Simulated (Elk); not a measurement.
# Which kernel shows the exciton? All-electron spectra of CdTe (F-43m)

Can a cheap TDDFT kernel stand in for the Bethe-Salpeter equation in CdTe (F-43m)?

Main program and level: Elk 11.2.3 (patched build); PBE with a scissors shift, linear response and BSE, all-electron APW+lo.

### Step 1. Set-up

The structure is cubic, space group F-43m (No. 216). The conventional cell has a = 6.480 Å, b = 6.480 Å, c = 6.480 Å, α = 90.00°, β = 90.00°, γ = 90.00°. Nearest to Cd lie 4 Te at 2.81 Å. Nearest to Te lie 4 Cd at 2.81 Å. Farther neighbours and most contacts between anions are not listed.

The cell and positions come from the Crystallography Open Database and are kept as given unless a step says otherwise. Spin-orbit coupling is left out unless a step names it.

### Step 2. Ground state

elk.in reads:

```
tasks
  0

xctype
  20

rgkmax
  8.5

gmaxvr
  18.0

lmaxapw
  10

lmaxo
  8

nxlo
  2

lorbcnd
  .true.

autolinengy
  .true.

tshift
  .false.

ngridk
  6 6 6

swidth
  0.0005

maxscl
  80

sppath
  './'

avec
  0.0000000000 6.1227126438 6.1227126438
  6.1227126438 0.0000000000 6.1227126438
  6.1227126438 6.1227126438 0.0000000000

atoms
  2
  'Cd.in'
  1
  0.0000000000 0.0000000000 0.0000000000
  'Te.in'
  1
  0.2500000000 0.2500000000 0.2500000000
```

Launch:

```sh
$ OMP_NUM_THREADS=16 elk > log
```

Numbers of over 12 decimals in the logs are rounded to 6 here.

The log of the run:

```text
┌─────────────────────────┐
│ Elk code version 11.2.3 │
└─────────────────────────┘

All units are atomic (Hartree, Bohr, etc.)

┌─────────────────────────────────────────────────┐
│ Ground-state run starting from atomic densities │
└─────────────────────────────────────────────────┘

Lattice vectors :
   0.000000000       6.122712644       6.122712644
   6.122712644       0.000000000       6.122712644
   6.122712644       6.122712644       0.000000000

Reciprocal lattice vectors :
 -0.5131047032      0.5131047032      0.5131047032
  0.5131047032     -0.5131047032      0.5131047032
  0.5131047032      0.5131047032     -0.5131047032

Unit cell volume      :    459.0517289
Brillouin zone volume :   0.5403535110

Muffin-tin inner radius fraction :   0.1000000000E-01

Nuclei treated as point charges

Species : 1 (Cd)
 parameters loaded from : Cd.in
 name : cadmium
 nuclear charge    :   -48.00000000
 electronic charge :    48.00000000
 atomic mass :    204912.7176
 muffin-tin radius :    2.600000000
 number of radial points in muffin-tin :   1193
 inner part over the whole radius :   0.9972693929E-02
 number on inner part of muffin-tin    :    850
 approximate nuclear radius :   0.8708852602E-04
 number of mesh points to nuclear radius :    426
 atomic positions (lattice), magnetic fields (Cartesian) :
  1 :   0.00000000  0.00000000  0.00000000    0.00000000  0.00000000  0.00000000

Species : 2 (Te)
 parameters loaded from : Te.in
 name : tellurium
 nuclear charge    :   -52.00000000
 electronic charge :    52.00000000
 atomic mass :    232600.5708
 muffin-tin radius :    2.600000000
 number of radial points in muffin-tin :   1193
 inner part over the whole radius :   0.9992174838E-02
 number on inner part of muffin-tin    :    851
 approximate nuclear radius :   0.8944870508E-04
 number of mesh points to nuclear radius :    430
 atomic positions (lattice), magnetic fields (Cartesian) :
  1 :   0.25000000  0.25000000  0.25000000    0.00000000  0.00000000  0.00000000

Total number of atoms per unit cell :    2
Total muffin-tin volume :    147.2443533
 ratio of muffin-tin to unit cell volume :   0.3207576489

Spin treatment :
 spin-unpolarised

Number of Bravais lattice symmetries :   48
Number of crystal symmetries         :   24
Crystal has no inversion symmetry
Complex Hermitian eigensolver will be used

k-point grid :      6     6     6
k-point offset :    0.000000000       0.000000000       0.000000000
k-point set is reduced with full crystal symmetry group
Total number of k-points :       22

Muffin-tin radius times maximum |G+k| :    8.500000000
 using average radius
Maximum |G+k| for APW functions       :    3.269230769
Maximum (1/2)|G+k|²                   :    5.343934911
Maximum |G| for potential and density :    18.00000000
Constant for pseudocharge density :   12
 order of it for each species :   19  19
[...]
core electron kinetic       :      12702.483873207
 Coulomb                     :     -25116.919758055
 Coulomb potential           :     -20120.084548564
 nuclear-nuclear             :     -1100.9929421090
 electron-nuclear            :     -27932.470523667
 Hartree                     :      3916.5437077210
 Madelung                    :     -15056.877483773
 xc potential                :     -439.14159067883
 exchange                    :     -325.50226078642
 correlation                 :     -5.379574
 electron entropic           :    -0.10209980167072E-11
 total energy                :     -12393.415583554

Difference between fixed linearisation and Fermi energies (dlefe) :  -0.2182638429

Density of states at Fermi energy :   0.1999573885E-06
 (states/Hartree/unit cell)

Estimated indirect band gap :   0.3970301085E-01
 from k-point 1 to k-point 1
Estimated direct band gap   :   0.3970301085E-01
 at k-point 1

Charges :
 core                        :    66.00000000
 valence                     :    34.00000000
 interstitial                :    3.327599518
 muffin-tins (core leakage)
  species : 1 (Cd)
   atom 1                    :    46.53407810     (  0.2526708303E-03)
  species : 2 (Te)
   atom 1                    :    50.13832239     (  0.4041369732E-03)
 total in muffin-tins        :    96.67240048
 total calculated charge     :    99.99942038
 total charge                :    100.0000000
 error                       :   0.5796163220E-03

[... loops left out ...]

┌──────────────────┐
│ Loop number : 16 │
└──────────────────┘

Energies :
 Fermi                       :     0.130077
 sum of occupied eigenvalues :     -7494.7231769288
 electron kinetic            :      13055.130950519
 core electron kinetic       :      12701.627557297
 Coulomb                     :     -25117.139752148
 Coulomb potential           :     -20117.947304181
 nuclear-nuclear             :     -1100.9929421090
 electron-nuclear            :     -27934.742619541
 Hartree                     :      3918.5958095017
 Madelung                    :     -15058.166100058
 xc potential                :     -431.90682326715
 exchange                    :     -325.57437552306
 correlation                 :     -5.381083
 electron entropic           :    -0.10219096876930E-11
 total energy                :     -12392.964260299

Difference between fixed linearisation and Fermi energies (dlefe) :  -0.2423284165

Density of states at Fermi energy :   0.1999573601E-06
 (states/Hartree/unit cell)

Estimated indirect band gap :   0.2811506511E-01
 from k-point 1 to k-point 1
Estimated direct band gap   :   0.2811506511E-01
 at k-point 1

Charges :
 core                        :    66.00000000
 valence                     :    34.00000000
 interstitial                :    3.297434019
 muffin-tins (core leakage)
  species : 1 (Cd)
   atom 1                    :    46.66047084     (  0.2434988619E-03)
  species : 2 (Te)
   atom 1                    :    50.04209514     (  0.4022717518E-03)
 total in muffin-tins        :    96.70256598
 total calculated charge     :    99.99943709
 total charge                :    100.0000000
 error                       :   0.5629111622E-03

┌──────────────────────────────┐
│ Self-consistent loop stopped │
└──────────────────────────────┘

Warning : core states of species 1 leak from the muffin-tin :   0.2434988619E-03

Warning : core states of species 2 leak from the muffin-tin :   0.4022717518E-03

Wrote STATE.OUT
```

It took 17 s on 16 threads of Arm Neoverse V1, shared host; peak memory 0.45 GiB.

Gap 0.77 eV, least direct gap 0.77 eV on this mesh.

### Step 3. TB09 potential

Edit elk.in of step 2 so:

```diff
@@ -4,3 +4,3 @@
 xctype
-  20
+  100 208 12
 
@@ -18,9 +18,3 @@
 
-nxlo
-  2
-
 lorbcnd
-  .true.
-
-autolinengy
   .true.
@@ -37,3 +31,15 @@
 maxscl
-  80
+  200
+
+mixtype
+  1
+
+epspot
+  1.e-5
+
+epsengy
+  1.0
+
+beta0
+  0.05
```

Launch:

```sh
$ OMP_NUM_THREADS=16 elk > log
```

The log of the run:

```text
┌─────────────────────────┐
│ Elk code version 11.2.3 │
└─────────────────────────┘

All units are atomic (Hartree, Bohr, etc.)

┌─────────────────────────────────────────────────┐
│ Ground-state run starting from atomic densities │
└─────────────────────────────────────────────────┘

Lattice vectors :
   0.000000000       6.122712644       6.122712644
   6.122712644       0.000000000       6.122712644
   6.122712644       6.122712644       0.000000000

Reciprocal lattice vectors :
 -0.5131047032      0.5131047032      0.5131047032
[...]
species : 2 (Te)
   atom 1                    :    50.15681040     (  0.3861960276E-03)
 total in muffin-tins        :    96.75097995
 total calculated charge     :    99.99947956
 total charge                :    100.0000000
 error                       :   0.5204384074E-03

Tran-Blaha '09 constant c :    1.241645981

┌──────────────────────────────┐
│ Self-consistent loop stopped │
└──────────────────────────────┘

Warning : core states of species 1 leak from the muffin-tin :   0.2286336210E-03

Warning : core states of species 2 leak from the muffin-tin :   0.3861960276E-03

Wrote STATE.OUT
[key lines of the parts left out:]
total energy                :     -12061.661925718
```

Elapsed: 6.1 min, on 16 threads; peak memory 0.6 GiB.

Gap 1.88 eV, least direct gap 1.88 eV on this mesh. The potential's own target was not met, but the gap had settled. The shift taken is 1.111 eV.

### Step 4. Shifted mesh for spectra

Spectra converge faster on a mesh shifted off the symmetry points, so the states are solved again there.

Edit elk.in of step 3 so:

```diff
@@ -4,3 +4,3 @@
 xctype
-  100 208 12
+  20
 
@@ -18,3 +18,9 @@
 
+nxlo
+  2
+
 lorbcnd
+  .true.
+
+autolinengy
   .true.
@@ -24,4 +30,7 @@
 
+spinorb
+  .true.
+
 ngridk
-  6 6 6
+  4 4 4
 
@@ -31,15 +40,9 @@
 maxscl
-  200
+  80
 
-mixtype
-  1
+vkloff
+  0.05 0.15 0.25
 
-epspot
-  1.e-5
-
-epsengy
-  1.0
-
-beta0
-  0.05
+nempty
+  10
```

Launch:

```sh
$ OMP_NUM_THREADS=16 elk > log
```

The log of the run:

```text
┌─────────────────────────┐
│ Elk code version 11.2.3 │
└─────────────────────────┘

All units are atomic (Hartree, Bohr, etc.)

┌─────────────────────────────────────────────────┐
│ Ground-state run starting from atomic densities │
└─────────────────────────────────────────────────┘

Lattice vectors :
   0.000000000       6.122712644       6.122712644
   6.122712644       0.000000000       6.122712644
   6.122712644       6.122712644       0.000000000

Reciprocal lattice vectors :
 -0.5131047032      0.5131047032      0.5131047032
[...]
species : 1 (Cd)
   atom 1                    :   0.1326337594E-21 -0.4289021605E-21 -0.5211355258E-22
  species : 2 (Te)
   atom 1                    :   0.2660123925E-22 -0.7519770048E-22 -0.1120207195E-21
 total in muffin-tins        :   0.1592349987E-21 -0.5040998610E-21 -0.1641342721E-21
 total moment                :  -0.1096234251E-19 -0.7044705266E-21  0.4856031885E-21

┌──────────────────────────────┐
│ Self-consistent loop stopped │
└──────────────────────────────┘

Warning : core states of species 1 leak from the muffin-tin :   0.2433783632E-03

Warning : core states of species 2 leak from the muffin-tin :   0.4024376500E-03

Wrote STATE.OUT
[key lines of the parts left out:]
total energy                :     -12392.968495387
```

The job ended after 2.6 min (16 threads; peak memory 1.4 GiB).

Gap 0.91 eV, least direct gap 0.91 eV on this mesh.

### Step 5. Independent particles

The simplest spectrum: a sum over transitions, no local fields.

Edit elk.in of step 4 so:

```diff
@@ -1,3 +1,4 @@
 tasks
-  0
+  120
+  121
 
@@ -36,8 +37,2 @@
 
-swidth
-  0.0005
-
-maxscl
-  80
-
 vkloff
@@ -47,2 +42,20 @@
   10
+
+swidth
+  0.00551
+
+scissor
+  0.04083
+
+gmaxrf
+  2.5
+
+wplot
+  217 100 0
+  0.0 0.3997
+
+optcomp
+  1 1
+  2 2
+  3 3
```

Launch:

```sh
$ OMP_NUM_THREADS=16 elk > log
```

The log of the run:

```text
┌─────────────────────────────────┐
│ Elk code version 11.2.3 started │
└─────────────────────────────────┘

Info(readinput): the functional depends on the density's gradient
 muffin-tin radial points multiplied by    2.00000
 (not where nrmtscf is given)

┌────────────────────┐
│ Current task : 120 │
└────────────────────┘

Warning(chksvso): spin-orbit splittings by the second variation are low [figures from our tests cut]: local-orbitals by j (lorbdm 7 and 8, zora) mend levels alone

Warning(init1): few empty states an atom for a second variation :    10.00000000
[...]
Warning(chksvso): spin-orbit splittings by the second variation are low [figures from our tests cut]: local-orbitals by j (lorbdm 7 and 8, zora) mend levels alone

Warning(init1): few empty states an atom for a second variation :    10.00000000
 they are its basis, with spin, DFT+U, afieldc (12 by default), in Hartree-Fock and RDMFT; 30 and more for pressures
Info(dielectric): 1 of 64 k-points
Info(dielectric): 2 of 64 k-points
[... further progress lines ...]

Info(dielectric):
 dielectric tensor written to EPSILON_ij.OUT
 optical conductivity written to SIGMA_ij.OUT
 for components
  i = 1, j = 1
  i = 2, j = 2
  i = 3, j = 3

┌──────────────────┐
│ Elk code stopped │
└──────────────────┘
```

Run time: 9.7 s. Hardware: 16 threads; peak memory 0.52 GiB.

ε(0) = 9.02, tallest peak 21.1 at 5.46 eV.

### Step 6. RPA with local fields

Local fields come in through the Hartree kernel.

Edit elk.in of step 5 so:

```diff
@@ -1,4 +1,3 @@
 tasks
-  120
-  121
+  320
 
@@ -50,3 +49,3 @@
 gmaxrf
-  2.5
+  1.5
 
@@ -60,2 +59,5 @@
   3 3
+
+fxctype
+  1
```

Launch:

```sh
$ OMP_NUM_THREADS=16 elk > log
```

The log of the run:

```text
┌─────────────────────────────────┐
│ Elk code version 11.2.3 started │
└─────────────────────────────────┘

Info(readinput): the functional depends on the density's gradient
 muffin-tin radial points multiplied by    2.00000
 (not where nrmtscf is given)

┌────────────────────┐
│ Current task : 320 │
└────────────────────┘

Warning(chksvso): spin-orbit splittings by the second variation are low [figures from our tests cut]: local-orbitals by j (lorbdm 7 and 8, zora) mend levels alone

Warning(init1): few empty states an atom for a second variation :    10.00000000
[...]
Info(tddftlr): 1 of 64 k-points
Info(tddftlr): 2 of 64 k-points
[... further progress lines ...]

Info(tddftlr):
 Dielectric tensor written to EPSILON_TDDFT_ij.OUT
 Inverse written to EPSINV_TDDFT_ij.OUT
 Macroscopic part written to EPSM_TDDFT_ij.OUT
 for components
  i = 1, j = 1
  i = 2, j = 2
  i = 3, j = 3

 Faraday angle parameters Δδ and Δβ written to FARADAY.OUT
 MOKE Kerr angle written to KERR_TDDFT.OUT
 Magnetic linear dichroism (MLD) spectrum written to MLD.OUT

 Note that the q-vector is zero and therefore the head of the
 tensor is a 3 × 3 matrix and the wings are 3 × ngrf matrices

┌──────────────────┐
│ Elk code stopped │
└──────────────────┘
```

Wall time 16 s (16 threads); peak memory 0.78 GiB.

ε(0) = 8.37, tallest peak 17.9 at 5.56 eV.

### Step 7. Bootstrap kernel

The bootstrap kernel is long-ranged and tied to the screening, and can bind an exciton.

Edit elk.in of step 6 so:

```diff
@@ -61,3 +61,3 @@
 fxctype
-  1
+  210
```

Launch:

```sh
$ OMP_NUM_THREADS=16 elk > log
```

The log of the run:

```text
┌─────────────────────────────────┐
│ Elk code version 11.2.3 started │
└─────────────────────────────────┘

Info(readinput): the functional depends on the density's gradient
 muffin-tin radial points multiplied by    2.00000
 (not where nrmtscf is given)

┌────────────────────┐
│ Current task : 320 │
└────────────────────┘

Warning(chksvso): spin-orbit splittings by the second variation are low [figures from our tests cut]: local-orbitals by j (lorbdm 7 and 8, zora) mend levels alone

Warning(init1): few empty states an atom for a second variation :    10.00000000
[...]
Info(tddftlr): done 10 bootstrap iterations
 head of matrix v⁻¹⸍² f_xc v⁻¹⸍² :   0.9805201229E-01
  multiplied by -4π gives α :   -1.232157926

Info(tddftlr):
 Dielectric tensor written to EPSILON_TDDFT_ij.OUT
 Inverse written to EPSINV_TDDFT_ij.OUT
 Macroscopic part written to EPSM_TDDFT_ij.OUT
 for components
  i = 1, j = 1
  i = 2, j = 2
  i = 3, j = 3

 Faraday angle parameters Δδ and Δβ written to FARADAY.OUT
 MOKE Kerr angle written to KERR_TDDFT.OUT
 Magnetic linear dichroism (MLD) spectrum written to MLD.OUT

 Note that the q-vector is zero and therefore the head of the
 tensor is a 3 × 3 matrix and the wings are 3 × ngrf matrices

┌──────────────────┐
│ Elk code stopped │
└──────────────────┘
```

It took 18 s on 16 threads; peak memory 0.78 GiB.

ε(0) = 9.13, tallest peak 17.7 at 5.46 eV.

### Step 8. Adiabatic LDA kernel

A local kernel lacks the 1/q² term that binds excitons in a solid.

Edit elk.in of step 7 so:

```diff
@@ -61,3 +61,3 @@
 fxctype
-  210
+  3
```

Launch:

```sh
$ OMP_NUM_THREADS=16 elk > log
```

The log of the run:

```text
┌─────────────────────────────────┐
│ Elk code version 11.2.3 started │
└─────────────────────────────────┘

Info(readinput): the functional depends on the density's gradient
 muffin-tin radial points multiplied by    2.00000
 (not where nrmtscf is given)

┌────────────────────┐
│ Current task : 320 │
└────────────────────┘

Warning(chksvso): spin-orbit splittings by the second variation are low [figures from our tests cut]: local-orbitals by j (lorbdm 7 and 8, zora) mend levels alone

Warning(init1): few empty states an atom for a second variation :    10.00000000
[...]
Info(tddftlr): 1 of 64 k-points
Info(tddftlr): 2 of 64 k-points
[... further progress lines ...]

Info(tddftlr):
 Dielectric tensor written to EPSILON_TDDFT_ij.OUT
 Inverse written to EPSINV_TDDFT_ij.OUT
 Macroscopic part written to EPSM_TDDFT_ij.OUT
 for components
  i = 1, j = 1
  i = 2, j = 2
  i = 3, j = 3

 Faraday angle parameters Δδ and Δβ written to FARADAY.OUT
 MOKE Kerr angle written to KERR_TDDFT.OUT
 Magnetic linear dichroism (MLD) spectrum written to MLD.OUT

 Note that the q-vector is zero and therefore the head of the
 tensor is a 3 × 3 matrix and the wings are 3 × ngrf matrices

┌──────────────────┐
│ Elk code stopped │
└──────────────────┘
```

Run time: 19 s. Hardware: 16 threads; peak memory 0.78 GiB.

ε(0) = 8.72, tallest peak 18.3 at 5.46 eV.

### Step 9. Inverse dielectric matrix

The static inverse dielectric matrix screens the electron-hole attraction in the next steps.

Edit elk.in of step 8 so:

```diff
@@ -1,3 +1,3 @@
 tasks
-  320
+  180
 
@@ -49,3 +49,3 @@
 gmaxrf
-  1.5
+  2.5
 
@@ -59,5 +59,2 @@
   3 3
-
-fxctype
-  3
```

Launch:

```sh
$ OMP_NUM_THREADS=16 elk > log
```

The log of the run:

```text
┌─────────────────────────────────┐
│ Elk code version 11.2.3 started │
└─────────────────────────────────┘

Info(readinput): the functional depends on the density's gradient
 muffin-tin radial points multiplied by    2.00000
 (not where nrmtscf is given)

┌────────────────────┐
│ Current task : 180 │
└────────────────────┘

Warning(chksvso): spin-orbit splittings by the second variation are low [figures from our tests cut]: local-orbitals by j (lorbdm 7 and 8, zora) mend levels alone

Warning(init1): few empty states an atom for a second variation :    10.00000000
 they are its basis, with spin, DFT+U, afieldc (12 by default), in Hartree-Fock and RDMFT; 30 and more for pressures

Info(epsinv): 1 of 10 q-points
Info(epsinv): 2 of 10 q-points
[... further progress lines ...]

Info(writeepsinv):
 inverse RPA dielectric function, ϵ⁻¹(G,G',q,w), written to EPSINV.OUT

┌──────────────────┐
│ Elk code stopped │
└──────────────────┘
```

Run time: 9.3 min. Hardware: 16 threads; peak memory 0.79 GiB; 50 min of CPU time.

(Continued in part 2 of 2.)

[Paths, hosts, dates, memory and timing lines, banners, echoed tables and standing remarks are left out of the program output.]

[Logs are printed without paths, hosts, clocks, repeated set-up lines and the standing remarks that a program may print on its own settings, such as how far it seeks lower states.]

[Runs of the session that timed out or met a known fault of the program may be left out.]

[Hosts, paths, dates, database ids (printed as entryN), source tags and the programs' standing remarks are cut or masked in the printed files.]
